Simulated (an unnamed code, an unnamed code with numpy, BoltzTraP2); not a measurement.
# How the level of theory moves the band edges of AgI (Iodargyrite)

Which level of theory is worth its cost for the band edges of AgI (Iodargyrite)?

Program: the unnamed code. Level of theory: DFT PBE, scalar-relativistic, plane waves, PAW, in the first sound run; inputs show where later runs differ. Results are calculated unless marked as measured.

The database entry behind the starting cell is an old determination (1935), so it need not match the best structure at ambient conditions.

### 1. Set-up

Symmetry: P6_3mc, No. 186, hexagonal system. Conventional cell: a = 4.590 Å, b = 4.590 Å, c = 7.520 Å, α = 90.00°, β = 90.00°, γ = 120.00°. Nearest to Ag lie 4 I at 2.78 to 2.82 Å. I has 4 Ag at 2.78 to 2.82 Å nearest. Farther neighbours and most contacts between anions are not listed.

### 2. The cell as tabulated

The cell keeps its given size, so that the results do not carry the functional's error in volume. The ions relax in it.

Contents of input.yaml:

```yaml
crystal:
  lattice:
    - [4.59, 0.0, 0.0]
    - [-2.295, 3.975057, 0.0]
    - [0.0, 0.0, 7.52]
  atoms:
    - { symbol: Ag, position: [0.666667, 0.333333, 0.63] }
    - { symbol: Ag, position: [0.333333, 0.666667, 0.13] }
    - { symbol: I, position: [0.666667, 0.333333, 0.0] }
    - { symbol: I, position: [0.333333, 0.666667, 0.5] }
kpoints:
  mp_grid: { grid: [9, 9, 4] }
hamiltonian:
  xc: pbe
scf:
  occupations: { method: gaussian, width: 0.02 }
output:
  forces: true
  stress: true
  eigenvalues: true
  populations: true
  write_density: true
  write_potential: true
  elf: true
  volumetric_format: npy
relax:
  adjacent_minimum: "off"
  f_tol: 0.001
  max_steps: 60
```

Run with:

```bash
$ dft run input.yaml --threads 2 --pin off --max-ram 5120MiB --backend cpu --events-out ev --progress --plain --runs-dir out
```

Numbers of over 12 decimals in the logs are rounded to 6 here.

Output:

```text
[...]
atoms:
    - { symbol: Ag, position: [0.666667, 0.333333, 0.627934] }
    - { symbol: Ag, position: [0.333333, 0.666667, 0.127934] }
    - { symbol: I, position: [0.666667, 0.333333, 0.00206577] }
    - { symbol: I, position: [0.333333, 0.666667, 0.502066] }
--- Löwdin populations: 4 sites ---
  site symbol       q [e]
     0     Ag     18.5312
     1     Ag     18.5312
     2      I     17.3344
     3      I     17.3344
  spilling = 0.003736 (of n_electrons = 72.000000)
[key lines of the parts left out:]
SCF converged after 4 iterations
Free energy (F): -30207.966440 eV
Fermi energy:    7.467199 eV
P = ⅓ Tr σ = 1.8143 GPa (18.143 kbar)
```

It took 12 s on 2 threads of AMD EPYC 9R45, shared host; peak memory 0.56 GiB; 23 s of CPU time.

The steps of the relaxation:

```csv
step,energy less that of the first step (eV),largest force component (eV/Å)
1,0.0000,0.0824
2,-0.0024,0.0139
3,-0.0025,0.0007
4,-0.0025,0.0006
```

Forces are held to the 12 operations that the run works with; a distortion that breaks them can't arise in this run.

The atoms that moved most (Å):

```csv
atom,dx,dy,dz,length
I4,0.000,0.000,0.016,0.016
Ag2,0.000,0.000,-0.016,0.016
Ag1,0.000,0.000,-0.016,0.016
I3,0.000,0.000,0.016,0.016
```

Final coordinates:

```cif
data_structure
_symmetry_space_group_name_H-M 'P 1'
_symmetry_Int_Tables_number 1
_cell_length_a 4.5900
_cell_length_b 4.5900
_cell_length_c 7.5200
_cell_angle_alpha 90.000
_cell_angle_beta 90.000
_cell_angle_gamma 120.000
_cell_volume 137.21
loop_
_atom_site_label
_atom_site_type_symbol
_atom_site_fract_x
_atom_site_fract_y
_atom_site_fract_z
_atom_site_occupancy
Ag1 Ag 0.66667 0.33333 0.62793 1
Ag2 Ag 0.33333 0.66667 0.12793 1
I3 I 0.66667 0.33333 0.00207 1
I4 I 0.33333 0.66667 0.50207 1
```

Numbers from this step:

```
free energy                         : -30207.9664 eV
pressure                            : 1.814 GPa
energy per atom                     : -7551.9916 eV
volume per atom                     : 34.30 Å³
VBM k                               : 0, 0, 0
CBM k                               : 0, 0, 0
gap on the ground-state mesh        : 1.367 eV
direct gap on the ground-state mesh : 1.367 eV
```

The relaxation ends 0.6 meV an atom lower, with a largest force component of 6.4e-4 eV/Å.

### 3. Curvature at the band edges

Central differences along 13 directions give the curvature at each extremum. Two step lengths are used, which the caption names.

Contents of input.yaml:

```yaml
crystal:
  lattice:
    - [4.590000229, 0.0, 0.0]
    - [-2.2950001145, 3.9750568017, 0.0]
    - [0.0, 0.0, 7.52]
  atoms:
    - { symbol: Ag, position: [0.6666666667, 0.3333333333, 0.627934231] }
    - { symbol: Ag, position: [0.3333333333, 0.6666666667, 0.127934231] }
    - { symbol: I, position: [0.6666666667, 0.3333333333, 0.002065769] }
    - { symbol: I, position: [0.3333333333, 0.6666666667, 0.502065769] }
kpoints:
  mp_grid: { grid: [9, 9, 4] }
hamiltonian:
  xc: pbe
scf:
  occupations: { method: gaussian, width: 0.01 }
  n_extra_bands: 10
output:
  eigenvalues: true
  eigenstates:
    kpoints:
      - [0.0, 0.0, 0.0]
      - [0.00584417, -0.002922085, 0.0]
      - [0.0, 0.0050612, 0.0]
      - [0.0, 0.0, 0.009574761]
      - [0.004132452, 0.001512582, 0.0]
      - [0.004132452, -0.005645035, 0.0]
      - [0.004132452, -0.002066226, 0.006770379]
      - [0.004132452, -0.002066226, -0.006770379]
      [... 98 more points cut here ...]
checkpoint:
  read: start.run
  write: ck
  compress: false
  write_wavefunctions: false
  write_every: 100000
```

Output:

```text
Warning: checkpoint.read: basis.xc_grid differs: saved 2, current 1 (points along each axis for each point of the dense box; where the key is left out runs that use forces, runs that use the stress, dielectric runs by a finite field, finite-displacement phonons, runs of phonons.displacement_patterns under a GGA or a meta-GGA, phonons by method: dfpt, dielectric runs by the response, runs on support functions, runs on [...]
[...]
--- Band table (eV; the first three rows and the last of 36) ---
  k-point 0: bands = [... 32 lower, 6.0684, 6.7161, 6.7836, 6.7836, 8.1506, 9.4320, 12.5569, 12.5569, ... 6 higher]
  k-point 1: bands = [... 32 lower, 6.1678, 6.1678, 6.6728, 6.6728, 8.8101, 9.4811, 12.3377, 12.6253, ... 6 higher]
  k-point 2: bands = [... 32 lower, 6.4146, 6.4146, 6.4146, 6.4146, 9.4470, 9.4470, 12.4244, 12.4244, ... 6 higher]
  k-point 35: bands = [... 32 lower, 4.8587, 4.8587, 5.6475, 5.6475, 10.7135, 10.7135, 12.4759, 12.4759, ... 6 higher]
[key lines of the parts left out:]
SCF converged after 3 iterations
Free energy (F): -30207.966451 eV
Fermi energy:    7.467124 eV
```

Run time: 10 s. Hardware: 2 threads; peak memory 0.65 GiB.

This step gave:

- free energy: -30207.9665 eV
- gap: 1.367 eV
- least direct gap at the extrema: 1.367 eV

Principal masses from central differences at 0.008 and 0.03 1/Å; none where several bands meet, where no mass tensor could be fitted or where the gap at the point is too small for a parabola. Band extrema:

```csv
band,point,k1,k2,k3,valleys in the zone,degeneracy,E - E_VBM (eV),direct gap there (eV),m1 (m_e),m2 (m_e),m3 (m_e),DOS mass of one valley (m_e),conductivity mass (m_e),non-parabolicity (1/eV)
conduction,Γ,0,0,0,1,1,1.367,1.367,0.161,0.173,0.173,0.169,0.169,-
valence,Γ,0,0,0,1,2,0,1.367,-,-,-,-,-,-
```

The refined gap is 1.367 eV, within a few meV of the value on the ground-state mesh. Spin–orbit coupling is left out, and with these heavy atoms it can move the edges and change the masses.

### 4. Self-consistent run, PBE with spin–orbit coupling

This step: DFT PBE, spin-orbit coupling, plane waves, PAW (unnamed code).

input.yaml, the sections that differ from step 3:

```yaml
hamiltonian:
  xc: pbe
  pseudopotentials: { kind: paw_fr }
scf:
  occupations: { method: gaussian, width: 0.01 }
output:
  forces: true
  stress: true
  eigenvalues: true
  populations: true
magnetization:
  noncollinear: true
  spin_orbit: true
# crystal, kpoints: as in step 3
# checkpoint: removed
```

Output:

```text
[...]
non-collinear run that drives no moment, with spin-orbit: no starting moment large enough to seed its density (crystal.atoms[].spin), no starting occupations that ask for one, no magnetisation constraint and no magnetic field, so the semilocal B_xc is pinned to zero
Crystal: 4 atoms, lattice volume = 137.206 Å³
[...]
k-point 2: bands = [... 68 lower, 6.6191, 6.6191, 6.6191, 6.6191, 9.4508, 9.4508, 9.4508, 9.4508, ... 12 higher]
  k-point 35: bands = [... 68 lower, 5.6404, 5.6404, 5.7027, 5.7027, 10.6562, 10.6562, 10.7623, 10.7623, ... 12 higher]
--- Löwdin populations: 4 sites ---
  site symbol       q [e]
     0     Ag     18.5331
     1     Ag     18.5331
     2      I     17.3314
     3      I     17.3314
  spilling = 0.003764 (of n_electrons = 72.000000)
[key lines of the parts left out:]
SCF converged after 9 iterations
Magnetization: |M| = 0.0000 μB,  M = (+0.0000, +0.0000, +0.0000) μB
Free energy (F): -30218.735917 eV
Fermi energy:    7.582946 eV
P = ⅓ Tr σ = 1.8252 GPa (18.252 kbar)
```

The job ended after 21 s (2 threads; peak memory 1.2 GiB).

Numbers from this step:

```yaml
free_energy: -30218.7359 eV
pressure: 1.825 GPa
energy_per_atom: -7554.6840 eV
gap_on_the_ground_state_mesh: 1.141 eV
direct_gap_on_the_ground_state_mesh: 1.141 eV
```

For the gap on the ground-state mesh, step 3 gave 1.37 eV; this run, with PBE spin-orbit and other band count, gives 1.14 eV.

### 5. Curvature at the band edges, PBE with spin–orbit coupling

input.yaml, the sections that differ from step 4:

```yaml
scf:
  occupations: { method: gaussian, width: 0.01 }
  n_extra_bands: 20
output:
  eigenvalues: true
  eigenstates:
    kpoints:
      - [0.0, 0.0, 0.0]
      - [0.00584417, -0.002922085, 0.0]
      - [0.0, 0.0050612, 0.0]
      - [0.0, 0.0, 0.009574761]
      - [0.004132452, 0.001512582, 0.0]
      - [0.004132452, -0.005645035, 0.0]
      - [0.004132452, -0.002066226, 0.006770379]
      - [0.004132452, -0.002066226, -0.006770379]
      [... 98 more points cut here ...]
checkpoint:
  read: start.run
  write: ck
  compress: false
  write_wavefunctions: false
  write_every: 100000
# crystal, kpoints, hamiltonian, magnetization: as in step 4
```

Output:

```text
[...]
Crystal: 4 atoms, lattice volume = 137.206 Å³
Basis set: ecut = 420 eV, 2731 PW (Γ)
Bands: 92, of which v1, the nominal top of the filled ones, is band 72 counted from 1 (71 counted from 0)
Symmetry: 12 space group operations + 12 with time reversal
[...]
k-points: 36 of 324 (time reversal used)
[...]
k-point 0: bands = [... 68 lower, 6.9676, 6.9676, 7.0127, 7.0127, 8.1533, 8.1533, 9.4319, 9.4319, ... 16 higher]
  k-point 1: bands = [... 68 lower, 6.5680, 6.5680, 6.8952, 6.8952, 8.8233, 8.8233, 9.4812, 9.4812, ... 16 higher]
  k-point 2: bands = [... 68 lower, 6.6191, 6.6191, 6.6191, 6.6191, 9.4508, 9.4508, 9.4508, 9.4508, ... 16 higher]
  k-point 35: bands = [... 68 lower, 5.6404, 5.6404, 5.7027, 5.7027, 10.6562, 10.6562, 10.7623, 10.7623, ... 16 higher]
[key lines of the parts left out:]
SCF converged after 3 iterations
Magnetization: |M| = 0.0000 μB,  M = (+0.0000, +0.0000, +0.0000) μB
Free energy (F): -30218.735927 eV
Fermi energy:    7.582969 eV
```

Run time: 65 s. Hardware: 2 threads; peak memory 1.6 GiB; 2.2 min of CPU time.

Numbers from this step:

- gap: 1.141 eV
- valence splittings: 0.0451, 0.667 eV below the top, at the valence-band maximum
- least direct gap at the extrema: 1.141 eV

Principal masses from central differences at 0.008 and 0.03 1/Å; none where several bands meet, where no mass tensor could be fitted or where the gap at the point is too small for a parabola; none for the valence maximum, since another band lies close below it and the curvature changes within a few kT or between the two step lengths. Band extrema:

```csv
band,point,k1,k2,k3,valleys in the zone,degeneracy,E - E_VBM (eV),direct gap there (eV),m1 (m_e),m2 (m_e),m3 (m_e),DOS mass of one valley (m_e),conductivity mass (m_e),non-parabolicity (1/eV)
conduction,Γ,0,0,0,1,2,1.141,1.141,0.152,0.164,0.164,0.16,0.16,-
valence,Γ,0,0,0,1,2,0,1.141,-,-,-,-,-,-
```

The gap goes from 1.37 eV at the first level to 1.14 eV, with spin–orbit coupling as the only change.

### 6. Self-consistent run, RPBE

This step: DFT RPBE, scalar-relativistic, plane waves, PAW (unnamed code).

input.yaml, the sections that differ from step 5:

```yaml
hamiltonian:
  xc: rpbe
scf:
  occupations: { method: gaussian, width: 0.01 }
output:
  forces: true
  stress: true
  eigenvalues: true
  populations: true
# crystal, kpoints: as in step 5
# magnetization: removed
# checkpoint: removed
```

Output:

```text
[...]
Crystal: 4 atoms, lattice volume = 137.206 Å³
Basis set: ecut = 420 eV, 2731 PW (Γ), exchange–correlation on 64×64×108 points (8 copies of the dense FFT grid, shifted against one another)
Bands: 44, of which v1, the nominal top of the filled ones, is band 36 counted from 1 (35 counted from 0)
Symmetry: 12 space group operations
[...]
k-point 2: bands = [... 32 lower, 6.5399, 6.5399, 6.5399, 6.5399, 9.7149, 9.7149, 12.7058, 12.7058, ... 4 higher]
  k-point 35: bands = [... 32 lower, 5.0143, 5.0143, 5.7788, 5.7788, 10.9395, 10.9395, 12.7884, 12.7884, ... 4 higher]
--- Löwdin populations: 4 sites ---
  site symbol       q [e]
     0     Ag     18.5216
     1     Ag     18.5216
     2      I     17.3496
     3      I     17.3496
  spilling = 0.003576 (of n_electrons = 72.000000)
[key lines of the parts left out:]
SCF converged after 7 iterations
Free energy (F): -30242.317981 eV
Fermi energy:    7.684877 eV
P = ⅓ Tr σ = 3.6790 GPa (36.790 kbar)
```

The job ended after 3 s (2 threads; peak memory 0.54 GiB).

Numbers from this step:

```
free energy                         : -30242.3180 eV
pressure                            : 3.679 GPa
energy per atom                     : -7560.5795 eV
gap on the ground-state mesh        : 1.559 eV
direct gap on the ground-state mesh : 1.559 eV
```

Between step 3 and this run (RPBE and other band count) the value for the gap on the ground-state mesh moves from 1.37 eV to 1.56 eV.

### 7. Curvature at the band edges, RPBE

The geometry of step 3 again, with the functional changed.

input.yaml, the sections that differ from step 6:

```yaml
scf:
  occupations: { method: gaussian, width: 0.01 }
  n_extra_bands: 10
output:
  eigenvalues: true
  eigenstates:
    kpoints:
      - [0.0, 0.0, 0.0]
      - [0.00584417, -0.002922085, 0.0]
      - [0.0, 0.0050612, 0.0]
      - [0.0, 0.0, 0.009574761]
      - [0.004132452, 0.001512582, 0.0]
      - [0.004132452, -0.005645035, 0.0]
      - [0.004132452, -0.002066226, 0.006770379]
      - [0.004132452, -0.002066226, -0.006770379]
      [... 98 more points cut here ...]
checkpoint:
  read: start.run
  write: ck
  compress: false
  write_wavefunctions: false
  write_every: 100000
# crystal, kpoints, hamiltonian: as in step 6
```

Total energies of two functionals don't compare.

Output:

```text
[...]
Crystal: 4 atoms, lattice volume = 137.206 Å³
Basis set: ecut = 420 eV, 2731 PW (Γ)
Bands: 46, of which v1, the nominal top of the filled ones, is band 36 counted from 1 (35 counted from 0)
Symmetry: 12 space group operations
[...]
k-points: 36 of 324 (time reversal used)
[...]
--- Band table (eV; the first three rows and the last of 36) ---
  k-point 0: bands = [... 32 lower, 6.1966, 6.8406, 6.9051, 6.9051, 8.4646, 9.6894, 12.7638, 12.7638, ... 6 higher]
  k-point 1: bands = [... 32 lower, 6.2952, 6.2952, 6.7955, 6.7955, 9.0941, 9.7407, 12.5737, 12.8326, ... 6 higher]
  k-point 2: bands = [... 32 lower, 6.5399, 6.5399, 6.5399, 6.5399, 9.7150, 9.7150, 12.7059, 12.7059, ... 6 higher]
  k-point 35: bands = [... 32 lower, 5.0143, 5.0143, 5.7788, 5.7788, 10.9395, 10.9395, 12.7886, 12.7886, ... 6 higher]
[key lines of the parts left out:]
SCF converged after 3 iterations
Free energy (F): -30242.317997 eV
Fermi energy:    7.684897 eV
```

Wall time 9.1 s (2 threads); peak memory 0.66 GiB; 18 s of CPU time.

This step gave:

```yaml
gap: 1.560 eV
gap_on_the_ground_state_mesh: 1.560 eV
direct_gap_on_the_ground_state_mesh: 1.560 eV
least_direct_gap_at_the_extrema: 1.560 eV
```

Principal masses from central differences at 0.008 and 0.03 1/Å; none where several bands meet, where no mass tensor could be fitted or where the gap at the point is too small for a parabola. Band extrema:

```csv
band,point,k1,k2,k3,valleys in the zone,degeneracy,E - E_VBM (eV),direct gap there (eV),m1 (m_e),m2 (m_e),m3 (m_e),DOS mass of one valley (m_e),conductivity mass (m_e),non-parabolicity (1/eV)
conduction,Γ,0,0,0,1,1,1.56,1.56,0.176,0.192,0.192,0.186,0.186,-
valence,Γ,0,0,0,1,2,0,1.56,-,-,-,-,-,-
```

The gap goes from 1.37 eV at the first level to 1.56 eV.

### 8. The levels side by side

This step: a comparison of the levels above (unnamed code with numpy post-processing).

Conductivity masses. Electrons: from the curvature at the edge. Holes: thermal values at 300 K, over all valleys and branches. CPU times add up the ground-state, band and mass runs of each level on shared hosts; where the first level's ground state is a relaxation, they do not compare like with like.

```csv
level,gap (eV),VBM,CBM,electron conductivity mass (mₑ),hole conductivity mass (mₑ),CPU (s)
"PBE, PAW",1.367,Γ,Γ,0.169,1.09,79
"PBE, spin-orbit coupling, PAW",1.141,Γ,Γ,0.16,0.877,333
"RPBE, PAW",1.560,Γ,Γ,0.186,1.11,56
```

### 9. What came out

```
PBE, PAW                      : gap 1.37 eV, Γ to Γ, electron conductivity mass 0.169 mₑ
PBE, spin-orbit coupling, PAW : gap 1.14 eV, Γ to Γ, electron conductivity mass 0.16 mₑ
RPBE, PAW                     : gap 1.56 eV, Γ to Γ, electron conductivity mass 0.186 mₑ
```

**Reading.** The electron mass follows the gap, from 0.16 to 0.19 mₑ, so it needs a level that gets the gap right. Spin–orbit coupling changes the gap by -0.23 eV. The widest gap comes from a level without spin–orbit coupling, which acts on the edges that have heavy-atom p or d character. Every level here is semilocal, and such functionals tend to give gaps that are too small, so their spread is no measure of the error. All levels share one cell, so the differences come from the level of theory, with the cutoffs and files that go with it.

[Launcher and loader lines and one remark on files are left out of these logs.]

[Logs are printed without paths, hosts, clocks, repeated set-up lines and the standing remarks that a program may print on its own settings, such as how far it seeks lower states.]

[Hosts, paths, dates, database ids (printed as entryN), source tags and the programs' standing remarks are cut or masked in the printed files.]
